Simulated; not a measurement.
# Pulling apart: apex to apex contact, between Pt (111) faces with pyramids

Aim: conductance and force as the electrodes are drawn apart.

The experiment to be reproduced. Histograms of clean platinum break junctions at 4.2 K peak at 1.4 to 1.8 G0 for contacts of one atom (Smit et al., Nature (2002), arXiv:cond-mat/0208407).

Method: DFT PBE, plane waves, PAW; relaxation of a junction, electrodes held but for their tips, in the first sound run; inputs show where later runs differ.

**1. The structure**

The cell holds 62 atoms: 62 Pt. Cell: a = 8.422 Å, b = 8.422 Å, c = 22.834 Å, α = 90.0°, β = 90.0°, γ = 60.0°. Electrodes: Pt (111) 3x3 face with a four-atom pyramid; the apex atoms were set 2.526 Å apart. Regions: lower lead, 31 atoms (31 Pt); upper lead, 31 atoms (31 Pt). The structure is stacked along c, and the current runs across the ab planes.

**2. Relaxing the junction, displacement 0 Å**

The electrodes' tips relax, while 54 atoms stay at the lead's spacing, so that the ends still repeat as a lead.

File input.yaml:

```yaml
crystal:
  lattice:
    - [8.4216417639, 0.0, 0.0]
    - [4.210820882, 7.2933557091, 0.0]
    - [0.0, 0.0, 22.8343263677]
  atoms:
    - { symbol: Pt, position: [0.722222222, 0.722222222, 0.0] }
    - { symbol: Pt, position: [0.722222222, 0.055555556, 0.0] }
    - { symbol: Pt, position: [0.722222222, 0.388888889, 0.0] }
    - { symbol: Pt, position: [0.055555556, 0.722222222, 0.0] }
    - { symbol: Pt, position: [0.055555556, 0.055555556, 0.0] }
    - { symbol: Pt, position: [0.055555556, 0.388888889, 0.0] }
    - { symbol: Pt, position: [0.388888889, 0.722222222, 0.0] }
    - { symbol: Pt, position: [0.388888889, 0.055555556, 0.0] }
    - { symbol: Pt, position: [0.388888889, 0.388888889, 0.0] }
    - { symbol: Pt, position: [0.833333333, 0.833333333, 0.100378725] }
    - { symbol: Pt, position: [0.833333333, 0.166666667, 0.100378725] }
    - { symbol: Pt, position: [0.833333333, 0.5, 0.100378725] }
    - { symbol: Pt, position: [0.166666667, 0.833333333, 0.100378725] }
    - { symbol: Pt, position: [0.166666667, 0.166666667, 0.100378725] }
    - { symbol: Pt, position: [0.166666667, 0.5, 0.100378725] }
    - { symbol: Pt, position: [0.5, 0.833333333, 0.100378725] }
    - { symbol: Pt, position: [0.5, 0.166666667, 0.100378725] }
    - { symbol: Pt, position: [0.5, 0.5, 0.100378725] }
    - { symbol: Pt, position: [0.944444444, 0.944444444, 0.20075745] }
    - { symbol: Pt, position: [0.944444444, 0.277777778, 0.20075745] }
    - { symbol: Pt, position: [0.944444444, 0.611111111, 0.20075745] }
    - { symbol: Pt, position: [0.277777778, 0.944444444, 0.20075745] }
    - { symbol: Pt, position: [0.277777778, 0.277777778, 0.20075745] }
    - { symbol: Pt, position: [0.277777778, 0.611111111, 0.20075745] }
    - { symbol: Pt, position: [0.611111111, 0.944444444, 0.20075745] }
    - { symbol: Pt, position: [0.611111111, 0.277777778, 0.20075745] }
    - { symbol: Pt, position: [0.611111111, 0.611111111, 0.20075745] }
    - { symbol: Pt, position: [0.388888889, 0.388888889, 0.301136175] }
    - { symbol: Pt, position: [0.722222222, 0.388888889, 0.301136175] }
    - { symbol: Pt, position: [0.388888889, 0.722222222, 0.301136175] }
    - { symbol: Pt, position: [0.5, 0.5, 0.39448839] }
    - { symbol: Pt, position: [0.5, 0.5, 0.505132885] }
    - { symbol: Pt, position: [0.611111111, 0.611111111, 0.5984851] }
    - { symbol: Pt, position: [0.277777778, 0.611111111, 0.5984851] }
    - { symbol: Pt, position: [0.611111111, 0.277777778, 0.5984851] }
    - { symbol: Pt, position: [0.388888889, 0.388888889, 0.698863825] }
    - { symbol: Pt, position: [0.388888889, 0.722222222, 0.698863825] }
    - { symbol: Pt, position: [0.388888889, 0.055555556, 0.698863825] }
    - { symbol: Pt, position: [0.722222222, 0.388888889, 0.698863825] }
    - { symbol: Pt, position: [0.722222222, 0.722222222, 0.698863825] }
    - { symbol: Pt, position: [0.722222222, 0.055555556, 0.698863825] }
    - { symbol: Pt, position: [0.055555556, 0.388888889, 0.698863825] }
    - { symbol: Pt, position: [0.055555556, 0.722222222, 0.698863825] }
    - { symbol: Pt, position: [0.055555556, 0.055555556, 0.698863825] }
    - { symbol: Pt, position: [0.5, 0.5, 0.79924255] }
    - { symbol: Pt, position: [0.5, 0.833333333, 0.79924255] }
    - { symbol: Pt, position: [0.5, 0.166666667, 0.79924255] }
    - { symbol: Pt, position: [0.833333333, 0.5, 0.79924255] }
    - { symbol: Pt, position: [0.833333333, 0.833333333, 0.79924255] }
    - { symbol: Pt, position: [0.833333333, 0.166666667, 0.79924255] }
    - { symbol: Pt, position: [0.166666667, 0.5, 0.79924255] }
    - { symbol: Pt, position: [0.166666667, 0.833333333, 0.79924255] }
    - { symbol: Pt, position: [0.166666667, 0.166666667, 0.79924255] }
    - { symbol: Pt, position: [0.611111111, 0.611111111, 0.899621275] }
    - { symbol: Pt, position: [0.611111111, 0.944444444, 0.899621275] }
    - { symbol: Pt, position: [0.611111111, 0.277777778, 0.899621275] }
    - { symbol: Pt, position: [0.944444444, 0.611111111, 0.899621275] }
    - { symbol: Pt, position: [0.944444444, 0.944444444, 0.899621275] }
    - { symbol: Pt, position: [0.944444444, 0.277777778, 0.899621275] }
    - { symbol: Pt, position: [0.277777778, 0.611111111, 0.899621275] }
    - { symbol: Pt, position: [0.277777778, 0.944444444, 0.899621275] }
    - { symbol: Pt, position: [0.277777778, 0.277777778, 0.899621275] }
kpoints:
  mp_grid: { grid: [2, 2, 1] }
scf:
  occupations: { method: fermi_dirac, width: 0.1 }
hamiltonian:
  xc: pbe
relax:
  constraints:
    - { sites: [0, 1, 2, 3, 4, 5, 6, 7, 8, 9, 10, 11, 12, 13, 14, 15, 16, 17, 18, 19, 20, 21, 22, 23, 24, 25, 26, 35, 36, 37, 38, 39, 40, 41, 42, 43, 44, 45, 46, 47, 48, 49, 50, 51, 52, 53, 54, 55, 56, 57, 58, 59, 60, 61] }
  f_tol: 0.05
  max_steps: 45
```

Command:

```sh
dft run input.yaml --threads 16 --pin off --max-ram 61440MiB --backend cuda --events-out ev --progress --plain --runs-dir out --max-vram 78GiB
```

Numbers of over 12 decimals in the logs are rounded to 6 here.

Log:

```text
Engine: dft, aarch64-unknown-linux-gnu
Pseudopotentials: kind: paw
Pseudopotential: Pt, paw, valence charge 18, recommended cutoff 420 eV (normal), Pt.paw
Functional definition: PBE
  parameter kappa = 0.804
  parameter beta = 0.066725
  exchange = pbe_x(kappa = kappa, mu = beta*pi^2/3)
  correlation = pbe_c(beta = beta)
[...]
Crystal: 62 atoms, lattice volume = 1402.531 Å³
Basis set: ecut = 420 eV, 27371 PW (Γ), exchange–correlation on 120×120×320 points (8 copies of the dense FFT grid, shifted against one another)
Bands: 670, of which v1, the nominal top of the filled ones, is band 558 counted from 1 (557 counted from 0)
Symmetry: 12 space group operations
Space group: P-3m1 (ITA 164), of the structure as read, at distance tolerance 1.1e-4 Å
k-points: 2 of 4
Non-local potential: Pt, projectors of the file, l = 0: 3, l = 1: 2, l = 2: 2, l = 3: 1
PAW form: soft (Blöchl's): semilocal exchange-correlation on the pseudo side does not see the compensation charge
PAW one-centre angular grid: Pt, 590 points (default); XC on 64 Gauss nodes
Initial density: superposition of atomic densities (neutral atoms: chi_scale 0, normalization atom), corrected by the library's trained network
Initial wavefunctions: pseudopotential atomic-orbital guess
[...]
Functional: x = pbe(κ = 0.804, μ = 0.219515), c = pbe(β = 0.066725)
SCF iter   1: F=—  HF=-776413.663291 eV  |F-HF|=—  |Δ(HF+E_count)|=         —  Δρ=1.97e-2  dr2=1.13e2  ethr=1.77e-3  ⟨swp⟩=6.5  Hψ=4754  notcnv=0  defer=86
preconditioner: auto → LDOS  [metal: Δε(μ)=0.012 eV  Ē_g=7.339 eV  σ=0.100 eV  W_gap=0.03  n_scr=438 (ndim 8)  ℏωp=24.7 eV  f_vac=0.253  D(μ)=91.58/eV (n_scr^D=978)  β→1.0]
SCF iter   2: F=—  HF=-776412.743847 eV  |F-HF|=—  |Δ(HF+E_count)|=   9.19e-1  Δρ=4.86e-3  dr2=1.03e0  ethr=1.77e-3  ⟨swp⟩=1.5  Hψ=1544  notcnv=0  defer=118
[...]
SCF iter   8: F=-776412.750668 eV  HF=-776412.750723 eV  |F-HF|=5.52e-5  |Δ(HF+E_count)|=   1.90e-5  Δρ=3.69e-5  dr2=5.86e-5  ethr=5.60e-9  ⟨swp⟩=3.0  Hψ=4887  notcnv=0
SCF 1 converged in 8 iterations: F = -776412.750668 eV  dr2 = 5.86e-5
  greatest PAW one-centre occupation: 1.000 electrons in one spin orbital (limit 2), on the Pt atom at site 31 (counted from 0), in its partial waves of l = 0
relax step   1: F+E_penalty+E_count = -776412.75066820 eV  Δ(F+E_penalty+E_count) = +0.000e0 eV  max|allowed force component| = 9.047e-1 eV/Å  Δτ_max = 0.0000 Å  (8 SCF iters, dr2 threshold 6.25e-5 eV, accepted)
[...]
SCF iter   1: F=—  HF=-776413.783178 eV  |F-HF|=—  |Δ(HF+E_count)|=         —  Δρ=2.83e-2  dr2=8.53e1  ethr=3.10e-3  ⟨swp⟩=4.5  Hψ=2692  notcnv=0  defer=120
preconditioner: auto → LDOS  [metal: Δε(μ)=0.025 eV  Ē_g=7.499 eV  σ=0.100 eV  W_gap=0.06  n_scr=438 (ndim 8)  ℏωp=24.7 eV  f_vac=0.261  D(μ)=100.51/eV (n_scr^D=1106)  β→1.0]
SCF iter   2: F=—  HF=-776412.907730 eV  |F-HF|=—  |Δ(HF+E_count)|=   8.75e-1  Δρ=1.03e-2  dr2=8.48e-1  ethr=3.10e-3  ⟨swp⟩=2.5  Hψ=1584  notcnv=0  defer=120
[...]
SCF iter   9: F=-776412.782321 eV  HF=-776412.782350 eV  |F-HF|=2.92e-5  |Δ(HF+E_count)|=   5.49e-6  Δρ=2.80e-5  dr2=3.10e-5  ethr=4.58e-9  ⟨swp⟩=3.0  Hψ=4746  notcnv=0
SCF 2 converged in 9 iterations: F = -776412.782321 eV  dr2 = 3.10e-5
  greatest PAW one-centre occupation: 1.000 electrons in one spin orbital (limit 2), on the Pt atom at site 38 (counted from 0), in its partial waves of l = 0
relax step   2: F+E_penalty+E_count = -776412.78232130 eV  Δ(F+E_penalty+E_count) = -3.165e-2 eV  max|allowed force component| = 1.542e0 eV/Å  Δτ_max = 0.1955 Å  (9 SCF iters, dr2 threshold 5.12e-5 eV, accepted)
[...]
iter 1 solved again at ethr=6.13e-4 eV; its pass at ethr=3.10e-3 eV (dr2=6.84e0 eV) is discarded
[...]
SCF iter   7: F=-776413.142640 eV  HF=-776413.142661 eV  |F-HF|=2.10e-5  |Δ(HF+E_count)|=   1.25e-5  Δρ=3.05e-5  dr2=2.81e-5  ethr=8.96e-9  ⟨swp⟩=3.0  Hψ=4527  notcnv=0
SCF 3 converged in 7 iterations: F = -776413.142640 eV  dr2 = 2.81e-5
relax step   3: F+E_penalty+E_count = -776413.14264030 eV  Δ(F+E_penalty+E_count) = -3.603e-1 eV  max|allowed force component| = 2.302e-1 eV/Å  Δτ_max = 0.0741 Å  (7 SCF iters, dr2 threshold 1.00e-4 eV, accepted)
[...]
relax step   4: F+E_penalty+E_count = -776413.15238675 eV  Δ(F+E_penalty+E_count) = -9.746e-3 eV  max|allowed force component| = 5.161e-2 eV/Å  Δτ_max = 0.0126 Å  (7 SCF iters, dr2 threshold 3.31e-6 eV, accepted)
[...]
SCF 5 converged in 7 iterations: F = -776413.152829 eV  dr2 = 8.43e-8
[...]
relax step   5: F+E_penalty+E_count = -776413.15282915 eV  Δ(F+E_penalty+E_count) = -4.424e-4 eV  max|allowed force component| = 1.775e-2 eV/Å  Δτ_max = 0.0038 Å  (7 SCF iters, accepted)
SCF converged after 7 iterations
[...]
max |Σ_I F_I| component: 6.42e-17 eV/Å
--- Relaxed structure (5 steps of the walk, 5 accepted, 0 SCFs on fresh bases) ---
  F+E_penalty+E_count = -776413.15282915 eV   max|allowed force component| = 1.775e-2 eV/Å
  atoms:
    - { symbol: Pt, position: [0.722222, 0.722222222, 0.0] }
    - { symbol: Pt, position: [0.722222, 0.055555556, 0.0] }
    - { symbol: Pt, position: [0.722222, 0.388888889, 0.0] }
    - { symbol: Pt, position: [0.055556, 0.722222222, 0.0] }
    - { symbol: Pt, position: [0.055556, 0.055556, 0.0] }
    - { symbol: Pt, position: [0.055556, 0.388889, 0.0] }
    - { symbol: Pt, position: [0.388888889, 0.722222, 0.0] }
    - { symbol: Pt, position: [0.388889, 0.055556, 0.0] }
    - { symbol: Pt, position: [0.388889, 0.388889, 0.0] }
    - { symbol: Pt, position: [0.833333, 0.833333, 0.100378725] }
    - { symbol: Pt, position: [0.833333, 0.166666667, 0.100378725] }
    - { symbol: Pt, position: [0.833333, 0.5, 0.100378725] }
    - { symbol: Pt, position: [0.166667, 0.833333333, 0.100378725] }
    - { symbol: Pt, position: [0.166667, 0.166667, 0.100378725] }
    - { symbol: Pt, position: [0.166667, 0.500000, 0.100378725] }
    - { symbol: Pt, position: [0.500000, 0.833333, 0.100378725] }
    - { symbol: Pt, position: [0.5, 0.166667, 0.100378725] }
    - { symbol: Pt, position: [0.500000, 0.5, 0.100378725] }
    - { symbol: Pt, position: [0.944444, 0.944444, 0.20075745] }
    - { symbol: Pt, position: [0.944444, 0.277778, 0.20075745] }
    - { symbol: Pt, position: [0.944444, 0.611111, 0.20075745] }
    - { symbol: Pt, position: [0.277778, 0.944444, 0.20075745] }
    - { symbol: Pt, position: [0.277778, 0.277778, 0.20075745] }
    - { symbol: Pt, position: [0.277778, 0.611111111, 0.20075745] }
    - { symbol: Pt, position: [0.611111, 0.944444, 0.20075745] }
    - { symbol: Pt, position: [0.611111, 0.277778, 0.20075745] }
    - { symbol: Pt, position: [0.611111, 0.611111, 0.20075745] }
    - { symbol: Pt, position: [0.393302, 0.393302, 0.297017] }
    - { symbol: Pt, position: [0.713396, 0.393302, 0.297017] }
    - { symbol: Pt, position: [0.393302, 0.713396, 0.297017] }
    - { symbol: Pt, position: [0.500000, 0.5, 0.392901] }
    - { symbol: Pt, position: [0.500000, 0.5, 0.506720] }
    - { symbol: Pt, position: [0.606698, 0.606698, 0.602605] }
    - { symbol: Pt, position: [0.286604, 0.606698, 0.602605] }
    - { symbol: Pt, position: [0.606698, 0.286604, 0.602605] }
    - { symbol: Pt, position: [0.388889, 0.388889, 0.698863825] }
    - { symbol: Pt, position: [0.388888889, 0.722222, 0.698863825] }
    - { symbol: Pt, position: [0.388889, 0.055556, 0.698863825] }
    - { symbol: Pt, position: [0.722222, 0.388888889, 0.698863825] }
    - { symbol: Pt, position: [0.722222, 0.722222222, 0.698863825] }
[...]
- { symbol: Pt, position: [0.166667, 0.500000, 0.79924255] }
    - { symbol: Pt, position: [0.166667, 0.833333333, 0.79924255] }
    - { symbol: Pt, position: [0.166667, 0.166667, 0.79924255] }
    - { symbol: Pt, position: [0.611111, 0.611111, 0.899621] }
    - { symbol: Pt, position: [0.611111, 0.944444, 0.899621] }
    - { symbol: Pt, position: [0.611111, 0.277778, 0.899621] }
    - { symbol: Pt, position: [0.944444, 0.611111, 0.899621] }
    - { symbol: Pt, position: [0.944444, 0.944444, 0.899621] }
    - { symbol: Pt, position: [0.944444, 0.277778, 0.899621] }
    - { symbol: Pt, position: [0.277778, 0.611111111, 0.899621] }
    - { symbol: Pt, position: [0.277778, 0.944444, 0.899621] }
    - { symbol: Pt, position: [0.277778, 0.277778, 0.899621] }
```

The job ended after 4 s (1 × NVIDIA GB200 with 16 threads of Arm Neoverse V2, shared host; peak memory 1.5 GiB).

Step by step:

```
step  energy less that of the first step (eV)  largest force component (eV/Å)
   1                                   0.0000                          0.9047
   2                                  -0.0317                          1.5420
   3                                  -0.3920                          0.2302
   4                                  -0.4017                          0.0516
   5                                  -0.4022                          0.0177
```

Forces are held to the 12 operations that the run works with; a distortion that breaks them can't arise in this run.

The atoms that moved most (Å):

```
atom      dx      dy      dz  length
Pt28   0.056   0.032  -0.094   0.114
Pt29  -0.056   0.032  -0.094   0.114
Pt30   0.000  -0.064  -0.094   0.114
Pt34   0.056  -0.032   0.094   0.114
Pt35   0.000   0.064   0.094   0.114
Pt33  -0.056  -0.032   0.094   0.114
Pt31   0.000   0.000  -0.036   0.036
Pt32   0.000   0.000   0.036   0.036
```

Numbers from this step:

| Quantity | Value |
| --- | --- |
| energy at zero smearing | -776411.4735 eV |

The largest force component on a free atom ends at 0.018 eV/Å, under the limit of 0.05. The apex atoms end 2.60 Å apart.

(Continued in part 2 of 7.)

[Logs are printed without paths, hosts, clocks, repeated set-up lines and the standing remarks that a program may print on its own settings, such as how far it seeks lower states.]

[Hosts, paths, dates, database ids (printed as entryN), source tags and the programs' standing remarks are cut or masked in the printed files.]
